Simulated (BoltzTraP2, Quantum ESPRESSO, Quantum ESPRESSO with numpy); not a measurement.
## GaAs: Seebeck coefficient, 300 K against p-type doping, fitted and tested on a withheld row

System: GaAs, 1 Ga and 1 As in the cell, space group F-43m. Cell as run: a = 3.998, b = 3.998, c = 3.998 Å, angles 60.0, 60.0, 60.0°, 2 atoms. From the study “Band extrema and thermoelectric coefficients of GaAs”.

Method: DFT PBEsol, scalar-relativistic, plane waves, PseudoDojo norm-conserving pseudopotentials (Quantum ESPRESSO 7.5). Settings shared by all rows: cutoff 84 Ry. The valence top is 3-fold degenerate, so holes have several branches whose masses depend on direction. Spin–orbit coupling, left out here, would split a branch off, which lowers the hole density of states and the p-type Seebeck coefficient. Semilocal functionals usually give gaps that are too small, and light masses that are too light along with them. Spin–orbit coupling is left out, which can shift and split bands of the heavier elements.

Boltzmann transport in rigid bands with a constant relaxation time, without phonon drag. Mean of the diagonal.

Results; the value marked ? is withheld:

```
p-type doping (cm⁻³)  Seebeck coefficient, 300 K (μV/K)
            1.000e17                              735.9
            1.000e18                                  ?
            3.000e18                              443.8
            1.000e19                              341.4
            3.000e19                              249.9
            1.000e20                              152.9
            3.000e20                               76.4
            1.000e21                               36.7
```

Q: Choose a law, fit it, and give the withheld Seebeck coefficient, 300 K (p-type doping = 1.000e18 cm⁻³).

**Law.** For a non-degenerate semiconductor the Seebeck coefficient moves by (k/e) ln 10 = 198 μV/K for each decade of carriers, a straight line in log10 n. Only rows with |S| over 200 μV/K (a picked bound, near the onset of degeneracy) and past any maximum of |S| are used. In symbols, S = c0 + c1 log10 n, with Seebeck coefficient, 300 K in μV/K.

**Fit.** Least squares on 4 rows: the means are 18.4885 for log10 n and 442.75 for the value; the sums about the means are Sxx = 3.45453 and Sxy = -678.839. So c1 = Sxy/Sxx = -196.507 and c0 = 442.75 − c1 × 18.4885 = 4075.87.

```
p-type doping (cm⁻³)  log10 n  computed     fit  computed − fit
            1.000e17       17     735.9  735.25            0.65
            3.000e18   18.477     443.8  445.01           -1.21
            1.000e19       19     341.4  342.24           -0.84
            3.000e19   19.477     249.9  248.50            1.40
```

The slope is -197 μV/K a decade, 99 % of the non-degenerate 198.

**Prediction.** At p-type doping = 1.000e18 cm⁻³, log10 n = 18, so the law predicts 538.74 μV/K. The computed value is 538.1 μV/K, 0.64 below the prediction (0.1 % of it). The row lies between fitted rows, so this is an interpolation. The miss is smaller than the rms residual of the fit, 1.07.

Measured cost of this study's runs, whether or not they are used above (Quantum ESPRESSO's pw.x, PBEsol, GaAs, 2 atoms, cutoff 84 Ry), all on 8 MPI ranks of Intel Xeon 6975P-C (Granite Rapids), shared host:

| run | k-mesh | dense mesh | runs | wall time |
| --- | --- | --- | --- | --- |
| SCF | 6×6×6 | – | 1 | 2.9 s |
| SCF | 12×12×12 | – | 1 | 8.8 s |
| states at fixed density | 20×20×20 | 20×20×20 | 1 | 16 s |
| bands at fixed density | – | – | 3 | 2.9 to 19 s each |

Each time is that of one step. Some steps read the files of earlier runs, which need not all be listed here.

[Launcher and loader lines and one remark on files are left out of these logs.]

[Logs are printed without paths, hosts, clocks, repeated set-up lines and the standing remarks that a program may print on its own settings, such as how far it seeks lower states.]

[Hosts, paths, dates, database ids (printed as entryN), source tags and the programs' standing remarks are cut or masked in the printed files.]
